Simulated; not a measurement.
## Where the muon stops in Na2MoO4

Aim: the sites at which an implanted muon comes to rest in Na2MoO4, and what a muon-spin experiment would see there. The muon is a hydrogen atom in the runs.

Calculated with an electronic-structure code; DFT, PBE, plane-wave PAW, PAW set soft_1, spin-polarised where the cell is neutral, scalar-relativistic.

## (1) Starting point

The cell holds 15 atoms: 2 Mo, 4 Na, 8 O and 1 H. Cell: a = 6.441 Å, b = 6.441 Å, c = 6.441 Å, α = 120.0°, β = 90.0°, γ = 60.0°. It derives from Na2MoO4. Nearest the centre at fractional (0.000, 0.007, -0.004): H15 at 0.00 Å, Na6 at 1.94 Å, Na5 at 1.95 Å, Na3 at 1.97 Å, Na4 at 2.03 Å, O7 at 2.12 Å, O11 at 2.17 Å, O13 at 2.20 Å. The cell carries charge +1.

## (2) Start at (0.000, 0.007, -0.004), cell charge +1

The muon is put into a void, 1.94 Å from the nearest atom. The cell has one electron fewer, as for a bare positive muon.

input.yaml reads:

```yaml
crystal:
  lattice:
    - [4.55443967, 0.0, 4.55443967]
    - [4.55443967, 4.55443967, 0.0]
    - [-4.55443967, 0.0, 4.55443967]
  atoms:
    - { symbol: Mo, position: [0.75, 0.5, 0.75] }
    - { symbol: Mo, position: [0.5, 0.0, 0.5] }
    - { symbol: Na, position: [0.625, 0.25, 0.125] }
    - { symbol: Na, position: [0.125, 0.75, 0.125] }
    - { symbol: Na, position: [0.125, 0.75, 0.625] }
    - { symbol: Na, position: [0.125, 0.25, 0.125] }
    - { symbol: O, position: [0.86229, 0.27542, 0.86229] }
    - { symbol: O, position: [0.83687, 0.77542, 0.38771] }
    - { symbol: O, position: [0.86229, 0.72458, 0.86229] }
    - { symbol: O, position: [0.38771, 0.22458, 0.83687] }
    - { symbol: O, position: [0.41313, 0.72458, 0.86229] }
    - { symbol: O, position: [0.38771, 0.22458, 0.38771] }
    - { symbol: O, position: [0.86229, 0.27542, 0.41313] }
    - { symbol: O, position: [0.38771, 0.77542, 0.38771] }
    - { symbol: H, position: [0.0, 0.00659, -0.00439] }
total_charge: 1
kpoints:
  mp_grid: { grid: [2, 2, 2] }
scf:
  lower_state_search: "off"
  occupations: { method: fermi_dirac, width: 0.02 }
hamiltonian:
  xc: pbe
  pseudopotentials: { kind: paw, paw: { folder: soft_1 } }
output:
  forces: true
# [... lines on directions and stored grids left out ...]
relax:
  f_tol: 0.03
  max_steps: 35
```

On the command line:

```
$ dft run input.yaml --threads 4 --pin off --max-ram 8192MiB --backend cpu --events-out ev --progress --plain --runs-dir out
```

Numbers of over 12 decimals in the logs are rounded to 6 here.

Log:

```text
Engine: dft, aarch64-unknown-linux-gnu
Pseudopotentials: kind: paw
Pseudopotential: Mo, paw, valence charge 14, recommended cutoff 420 eV (normal), soft_1/Mo.paw
Pseudopotential: Na, paw, valence charge 9, recommended cutoff 420 eV (normal), soft_1/Na.paw
Pseudopotential: O, paw, valence charge 6, recommended cutoff 420 eV (normal), soft_1/O.paw
Pseudopotential: H, paw, valence charge 1, recommended cutoff 420 eV (normal), soft_1/H.paw
Functional definition: PBE
  parameter kappa = 0.804
  parameter beta = 0.066725
  exchange = pbe_x(kappa = kappa, mu = beta*pi^2/3)
  correlation = pbe_c(beta = beta)
Crystal: 15 atoms, lattice volume = 188.945 Å³
Basis set: ecut = 420 eV, 3695 PW (Γ), exchange–correlation on 90×90×90 points (8 copies of the dense FFT grid, shifted against one another)
Bands: 71, of which v1, the nominal top of the filled ones, is band 56 counted from 1 (55 counted from 0)
Symmetry: 1 space group operations
Space group: P1 (ITA 1), of the structure as read, at distance tolerance 5.7e-5 Å
k-points: 8
Non-local potential: Mo, projectors of the file, l = 0: 3, l = 1: 2, l = 2: 2, l = 3: 1
Non-local potential: Na, projectors of the file, l = 0: 3, l = 1: 2, l = 2: 1
Non-local potential: O, projectors of the file, l = 0: 2, l = 1: 2, l = 2: 1
Non-local potential: H, projectors of the file, l = 0: 2, l = 1: 1
PAW form: soft (Blöchl's): semilocal exchange-correlation on the pseudo side does not see the compensation charge
PAW one-centre angular grid: Mo, 590 points (default); XC on 64 Gauss nodes
PAW one-centre angular grid: Na, 110 points (default); XC on 64 Gauss nodes
PAW one-centre angular grid: O, 110 points (default); XC on 64 Gauss nodes
PAW one-centre angular grid: H, 110 points (default); XC on 64 Gauss nodes
Initial density: superposition of atomic densities (chi_scale 0.1, normalization cell, long waves kept (reshape's long-wave potential 0.14 eV rms))
Initial wavefunctions: pseudopotential atomic-orbital guess
Functional: x = pbe(κ = 0.804, μ = 0.219515), c = pbe(β = 0.066725)
SCF iter   1: F=—  HF=-20437.619544 eV  |F-HF|=—  |Δ(HF+E_count)|=         —  Δρ=1.33e-1  dr2=5.13e1  ethr=3.10e-3  ⟨swp⟩=6.0  Hψ=1935  notcnv=0  defer=36
preconditioner: auto → Resta (q_TF=auto, 2.501 Å⁻¹)  ε∞=3.9  [insulator: Δε(μ)=0.365 eV  Ē_g=12.604 eV  σ=0.020 eV  W_gap=1.00  n_scr=58 (ndim 8)  ℏωp=21.6 eV  f_vac=0.000  D(μ)=0.01/eV (n_scr^D=0)  ε∞_Penn≈3.9]
SCF iter   2: F=—  HF=-20426.917131 eV  |F-HF|=—  |Δ(HF+E_count)|=    1.07e1  Δρ=5.71e-2  dr2=1.30e1  ethr=3.10e-3  ⟨swp⟩=3.0  Hψ=1224  notcnv=0  defer=48
preconditioner: auto → Kerker (q_TF=auto, 2.501 Å⁻¹)  [metal: Δε(μ)=0.011 eV  Ē_g=17.016 eV  σ=0.020 eV  W_gap=0.13  n_scr=58 (ndim 8)  ℏωp=25.3 eV  f_vac=0.000  D(μ)=23.07/eV (n_scr^D=330)]
[...]
relax step  10: F+E_penalty+E_count = -20428.19091962 eV  Δ(F+E_penalty+E_count) = -1.541e-1 eV  max|allowed force component| = 2.032e0 eV/Å  Δτ_max = 0.1948 Å  (7 SCF iters, dr2 threshold 1.00e-4 eV, accepted)
relax step  15: F+E_penalty+E_count = -20428.92698619 eV  Δ(F+E_penalty+E_count) = -3.846e-2 eV  max|allowed force component| = 3.538e-1 eV/Å  Δτ_max = 0.1522 Å  (7 SCF iters, dr2 threshold 1.00e-4 eV, accepted)
relax step  20: F+E_penalty+E_count = -20428.95451593 eV  Δ(F+E_penalty+E_count) = -2.207e-4 eV  max|allowed force component| = 1.360e-2 eV/Å  Δτ_max = 0.0050 Å  (7 SCF iters, accepted)
NSCF: frozen V_eff on 8 k-points
[...]
SCF converged after 7 iterations
Free energy (F): -20428.954516 eV
Harris-Foulkes:  -20428.954516 eV  (|F-HF|=1.38e-8)
Internal energy: -20428.954516 eV  (E = F + TS)
E sigma→0 (E₀):  -20428.954516 eV
Fermi energy:    6.164514 eV
[...]
--- Forces (eV/Å), atoms counted from 1 ---
  atom   1  Mo     0.01360007     0.00627683    -0.00524592
  atom   2  Mo     0.00275087    -0.00460026     0.00344714
  atom   3  Na    -0.00318000     0.00093134    -0.00083811
  atom   4  Na    -0.00082166    -0.00316234     0.00005376
  atom   5  Na     0.00172177    -0.00088621    -0.00243871
  atom   6  Na     0.00099931    -0.00003034    -0.00059925
  atom   7  O     -0.00693831    -0.00430001     0.00020099
  atom   8  O     -0.00313351     0.00029734    -0.00022771
[...]
atom  12  O      0.00328315     0.00176697    -0.00204701
  atom  13  O     -0.00433499     0.00546596     0.00244677
  atom  14  O     -0.00241716     0.00202059     0.00016324
  atom  15  H      0.00325539    -0.00146581     0.00847592
  max |Σ_I F_I| component: 1.97e-5 eV/Å
--- Band table (eV; the first three rows and the last of 8) ---
  k-point 0: bands = [... 52 lower, 4.0870, 4.1543, 4.2313, 4.2554, 8.0775, 8.3287, 8.9137, 8.9982, ... 11 higher]
  k-point 1: bands = [... 52 lower, 4.0054, 4.0508, 4.1414, 4.2203, 8.1514, 8.3533, 8.9686, 9.0130, ... 11 higher]
  k-point 2: bands = [... 52 lower, 3.9027, 3.9614, 4.1350, 4.1681, 8.2232, 8.2902, 8.8638, 9.0458, ... 11 higher]
  k-point 7: bands = [... 52 lower, 3.9426, 4.0544, 4.1192, 4.1600, 8.0847, 8.4788, 8.8499, 9.0918, ... 11 higher]
--- Relaxed structure (20 steps of the walk, 19 accepted, 0 SCFs on fresh bases) ---
  F+E_penalty+E_count = -20428.95451593 eV   max|allowed force component| = 1.360e-2 eV/Å
  atoms:
    - { symbol: Mo, position: [0.735782, 0.497110, 0.757760] }
    - { symbol: Mo, position: [0.497152, -0.022353, 0.505452] }
    - { symbol: Na, position: [0.614913, 0.237005, 0.121117] }
    - { symbol: Na, position: [0.103187, 0.735945, 0.138105] }
    - { symbol: Na, position: [0.137332, 0.721104, 0.626353] }
    - { symbol: Na, position: [0.124487, 0.237791, 0.183726] }
    - { symbol: O, position: [0.908873, 0.250204, 0.869562] }
    - { symbol: O, position: [0.833709, 0.766544, 0.414769] }
    - { symbol: O, position: [0.841428, 0.723494, 0.857815] }
    - { symbol: O, position: [0.342800, 0.206092, 0.847274] }
    - { symbol: O, position: [0.403973, 0.703605, 0.880130] }
    - { symbol: O, position: [0.397325, 0.206767, 0.398517] }
    - { symbol: O, position: [0.837563, 0.272885, 0.425121] }
    - { symbol: O, position: [0.390982, 0.747474, 0.371109] }
    - { symbol: H, position: [0.080495, 0.222925, -0.151198] }
```

The job ended after 71 s (4 threads of Arm Neoverse N1, shared host; peak memory 0.66 GiB).

Relaxation path:

```
step  energy less that of the first step (eV)  largest force component (eV/Å)
   1                                   0.0000                          0.7528
   2                                  -0.4188                          0.4744
   3                                  -0.7580                          1.3565
   4                                  -1.5918                          2.5505
   5                                  -3.2373                          3.0267
   6                                  -3.9237                          1.4766
   7                                  -4.0013                          2.4870
   8                                  -4.1400                          1.2799
   9                                  -4.2496                          1.2866
  10                                  -4.4037                          2.0315
  11                                  -4.6633                          1.5188
  12                                  -4.8883                          1.0256
  13                                  -5.0224                          0.8443
  14                                  -5.1013                          0.5849
  15                                  -5.1398                          0.3538
  16                                  -5.1157                          1.4271
  17                                  -5.1568                          0.1004
  18                                  -5.1656                          0.0482
  19                                  -5.1671                          0.0352
  20                                  -5.1673                          0.0136
```

Relaxation step 16 was tried and not accepted.

The atoms that moved most (Å):

```
atom      dx      dy      dz  length
 H15   2.021   0.985  -0.302   2.268
 Na6  -0.325  -0.056   0.265   0.423
 O10  -0.336  -0.084  -0.157   0.380
  O7   0.064  -0.115   0.245   0.278
 O11  -0.218  -0.096   0.040   0.242
 Na4  -0.223  -0.064  -0.040   0.235
  O8  -0.178  -0.040   0.109   0.213
 O13  -0.179  -0.012  -0.058   0.188
```

The relaxed structure:

```
Mo Na O H
1.0
     4.55444    0.00000    4.55444
     4.55444    4.55444    0.00000
    -4.55444    0.00000    4.55444
Mo Na O H
2 4 8 1
Direct
  0.73578 0.49711 0.75776
  0.49715 0.97765 0.50545
  0.61491 0.23701 0.12112
  0.10319 0.73594 0.13810
  0.13733 0.72110 0.62635
  0.12449 0.23779 0.18373
  0.90887 0.25020 0.86956
  0.83371 0.76654 0.41477
  0.84143 0.72349 0.85782
  0.34280 0.20609 0.84727
  0.40397 0.70360 0.88013
  0.39732 0.20677 0.39852
  0.83756 0.27288 0.42512
  0.39098 0.74747 0.37111
  0.08049 0.22292 0.84880
```

Nearest to the muon at the end: O 1.03 Å, O 1.64 Å, Na 2.14 Å, Mo 2.35 Å, Na 2.61 Å, Mo 2.62 Å. The second moment of the nuclear dipoles gives a zero-field width Δ of 0.136 μs⁻¹.

## (3) Start at (0.000, 0.007, -0.004), neutral cell

The muon is put into a void, 1.94 Å from the nearest atom. The cell keeps the electron, as for muonium.

Edit input.yaml of step 2 so:

```diff
@@ -20,4 +20,5 @@
     - { symbol: O, position: [0.38771, 0.77542, 0.38771] }
-    - { symbol: H, position: [0.0, 0.00659, -0.00439] }
-total_charge: 1
+    - { symbol: H, position: [0.0, 0.00659, -0.00439], spin: 0.8 }
+magnetization:
+  spin_polarized: true
 kpoints:
```

Log:

```text
[...]
Crystal: 15 atoms, lattice volume = 188.945 Å³
Basis set: ecut = 420 eV, 3695 PW (Γ), exchange–correlation on 90×90×90 points (8 copies of the dense FFT grid, shifted against one another)
Bands: 72, of which v1, the nominal top of the filled ones, is band 57 counted from 1 (56 counted from 0)
Symmetry: 1 space group operations
[...]
k-points: 8
[...]
Starting moments: Σ|m| = 0.8 μB on 1 of 15 sites
[...]
SCF iter   1: F=—  HF=-20439.439888 eV  |F-HF|=—  |Δ(HF+E_count)|=         —  Δρ=7.48e-2 (↑7.48e-2 ↓7.28e-2)  dr2=7.69e1  dr2_m=1.00e-1  M=1.000 μB ∫|m|=1.008 μB  β_m=0.30  ethr=3.10e-3  ⟨swp⟩=6.1  Hψ=3981  notcnv=0  defer=35
[...]
spin=Collinear: Resta preconditioning applied to the charge; magnetization (m = ρ↑ − ρ↓) channel mixes plain (no charge-response kernel on spin).
[...]
--- Relaxed structure (3 steps of the walk, 3 accepted, 0 SCFs on fresh bases) ---
  F+E_penalty+E_count = -20419.45329522 eV   max|allowed force component| = 1.573e-2 eV/Å
  atoms:
    - { symbol: Mo, position: [0.750022, 0.500253, 0.749828] }
    - { symbol: Mo, position: [0.500005, 0.000225873, 0.499848] }
    - { symbol: Na, position: [0.613112, 0.257942, 0.128951] }
    - { symbol: Na, position: [0.128321, 0.743414, 0.128283] }
    - { symbol: Na, position: [0.129214, 0.741574, 0.612359] }
    - { symbol: Na, position: [0.129340, 0.258669, 0.129342] }
    - { symbol: O, position: [0.862759, 0.274843, 0.862520] }
    - { symbol: O, position: [0.838523, 0.774688, 0.386913] }
    - { symbol: O, position: [0.862623, 0.725574, 0.862375] }
    - { symbol: O, position: [0.387129, 0.226111, 0.838371] }
    - { symbol: O, position: [0.412044, 0.725659, 0.862422] }
    - { symbol: O, position: [0.387247, 0.225882, 0.386996] }
    - { symbol: O, position: [0.862637, 0.275099, 0.411888] }
    - { symbol: O, position: [0.387113, 0.774591, 0.386868] }
    - { symbol: H, position: [-9.07238912950521e-5, 0.00206454, -0.00135356] }
[key lines of the parts left out:]
SCF converged after 8 iterations
Magnetization: 1.0000 μB (57.0000 up, 56.0000 down)
Free energy (F): -20419.453295 eV
Fermi energy:    6.419631 eV
```

Wall time 23 s (4 threads); peak memory 0.7 GiB.

The steps of the relaxation:

```
step  energy less that of the first step (eV)  largest force component (eV/Å)
   1                                   0.0000                          0.3789
   2                                  -0.0774                          0.0808
   3                                  -0.0814                          0.0157
```

The atoms that moved most (Å):

```
atom      dx      dy      dz  length
 Na6   0.039   0.039   0.040   0.068
 Na5   0.038  -0.038  -0.038   0.066
 Na3  -0.036   0.036  -0.036   0.063
 Na4  -0.030  -0.030   0.030   0.052
 H15  -0.035  -0.021   0.013   0.043
 O12   0.007   0.006  -0.005   0.011
  O8   0.008  -0.003   0.004   0.009
 O10  -0.003   0.007   0.004   0.009
```

Final coordinates:

```
Mo Na O H
1.0
     4.55444    0.00000    4.55444
     4.55444    4.55444    0.00000
    -4.55444    0.00000    4.55444
Mo Na O H
2 4 8 1
Direct
  0.75002 0.50025 0.74983
  0.50001 0.00023 0.49985
  0.61311 0.25794 0.12895
  0.12832 0.74341 0.12828
  0.12921 0.74157 0.61236
  0.12934 0.25867 0.12934
  0.86276 0.27484 0.86252
  0.83852 0.77469 0.38691
  0.86262 0.72557 0.86238
  0.38713 0.22611 0.83837
  0.41204 0.72566 0.86242
  0.38725 0.22588 0.38700
  0.86264 0.27510 0.41189
  0.38711 0.77459 0.38687
  0.99991 0.00206 0.99865
```

Nearest to the muon at the end: Na 2.03 Å, Na 2.03 Å, Na 2.03 Å, Na 2.04 Å, O 2.15 Å, O 2.17 Å. The cell's moment is 1.00 μB; no contact coupling was obtained.

## (4) Start at (0.868, 0.286, 0.713), cell charge +1

The muon is put 1.00 Å from its nearest atom, a rough guess at a bonding site. The cell has one electron fewer, as for a bare positive muon.

Edit input.yaml of step 3 so:

```diff
@@ -20,5 +20,4 @@
     - { symbol: O, position: [0.38771, 0.77542, 0.38771] }
-    - { symbol: H, position: [0.0, 0.00659, -0.00439], spin: 0.8 }
-magnetization:
-  spin_polarized: true
+    - { symbol: H, position: [0.86778, 0.2864, 0.71252] }
+total_charge: 1
 kpoints:
@@ -33,3 +32,2 @@
   forces: true
-# [... lines on directions and stored grids left out ...]
 relax:
```

Log:

```text
[...]
Crystal: 15 atoms, lattice volume = 188.945 Å³
Basis set: ecut = 420 eV, 3695 PW (Γ), exchange–correlation on 90×90×90 points (8 copies of the dense FFT grid, shifted against one another)
Bands: 71, of which v1, the nominal top of the filled ones, is band 56 counted from 1 (55 counted from 0)
Symmetry: 1 space group operations
[...]
k-points: 8
[...]
SCF iter   1: F=—  HF=-20430.042628 eV  |F-HF|=—  |Δ(HF+E_count)|=         —  Δρ=1.31e-1  dr2=4.27e1  ethr=3.10e-3  ⟨swp⟩=5.8  Hψ=2086  notcnv=0  defer=10
[...]
SCF iter   7: F=-20418.095943 eV  HF=-20418.095947 eV  |F-HF|=3.77e-6  |Δ(HF+E_count)|=   1.27e-5  Δρ=6.62e-5  dr2=1.13e-5  ethr=2.01e-8  ⟨swp⟩=3.8  Hψ=2336  notcnv=0
SCF 1 converged in 7 iterations: F = -20418.095943 eV  dr2 = 1.13e-5
[...]
atom  15  H      0.00147557    -0.00471287    -0.01367109
  max |Σ_I F_I| component: 2.21e-5 eV/Å
--- Relaxed structure (13 steps of the walk, 12 accepted, 0 SCFs on fresh bases) ---
  F+E_penalty+E_count = -20428.95426157 eV   max|allowed force component| = 1.448e-2 eV/Å
  atoms:
    - { symbol: Mo, position: [0.726796, 0.525274, 0.748363] }
    - { symbol: Mo, position: [0.488471, 0.015836, 0.506159] }
    - { symbol: Na, position: [0.605690, 0.283238, 0.129465] }
    - { symbol: Na, position: [0.094350, 0.776777, 0.141396] }
    - { symbol: Na, position: [0.115372, 0.711011, 0.618012] }
    - { symbol: Na, position: [0.128800, 0.255195, 0.123609] }
    - { symbol: O, position: [0.899797, 0.241255, 0.823406] }
    - { symbol: O, position: [0.825067, 0.770200, 0.381016] }
    - { symbol: O, position: [0.828348, 0.756251, 0.870281] }
    - { symbol: O, position: [0.381892, 0.256092, 0.842572] }
    - { symbol: O, position: [0.394902, 0.734540, 0.873084] }
    - { symbol: O, position: [0.388776, 0.223078, 0.377299] }
    - { symbol: O, position: [0.833049, 0.318975, 0.416419] }
    - { symbol: O, position: [0.334741, 0.827698, 0.431294] }
    - { symbol: H, position: [1.071730, 0.090980, 0.680144] }
[key lines of the parts left out:]
SCF converged after 9 iterations
Free energy (F): -20428.954262 eV
Fermi energy:    6.164208 eV
```

Elapsed: 37 s, on 4 threads; peak memory 0.63 GiB; 2.3 min of CPU time.

Step by step:

```
step  energy less that of the first step (eV)  largest force component (eV/Å)
   1                                   0.0000                         36.8642
   2                                  -6.9240                         11.9534
   3                                  -9.0991                          5.2974
   4                                 -10.0001                          1.5230
   5                                 -10.3743                          1.1969
   6                                 -10.5821                          0.8677
   7                                 -10.7042                          0.5866
   8                                 -10.8030                          0.5100
   9                                 -10.8437                          0.2777
  10                                 -10.8517                          0.4367
  11                                 -10.8554                          0.1346
  12                                 -10.8477                          0.3511
  13                                 -10.8583                          0.0145
```

Relaxation step 12 was tried and not accepted.

The atoms that moved most (Å):

```
atom      dx      dy      dz  length
 H15   0.186  -0.890   0.781   1.199
 O14  -0.202   0.238  -0.043   0.315
 Na5  -0.190  -0.178  -0.076   0.271
  O7   0.192  -0.156  -0.006   0.247
 O13   0.050   0.198  -0.118   0.236
  O9  -0.047   0.144  -0.118   0.192
 Na3   0.043   0.151  -0.068   0.171
 O10   0.091   0.144  -0.001   0.170
```

Nearest to the muon at the end: O 1.02 Å, O 1.65 Å, Na 2.14 Å, Mo 2.35 Å, Na 2.60 Å, Mo 2.62 Å. The second moment of the nuclear dipoles gives a zero-field width Δ of 0.136 μs⁻¹.

[end of part 1 of 2]

[Logs are printed without paths, hosts, clocks, repeated set-up lines and the standing remarks that a program may print on its own settings, such as how far it seeks lower states.]

[Hosts, paths, dates, database ids (printed as entryN), source tags and the programs' standing remarks are cut or masked in the printed files.]
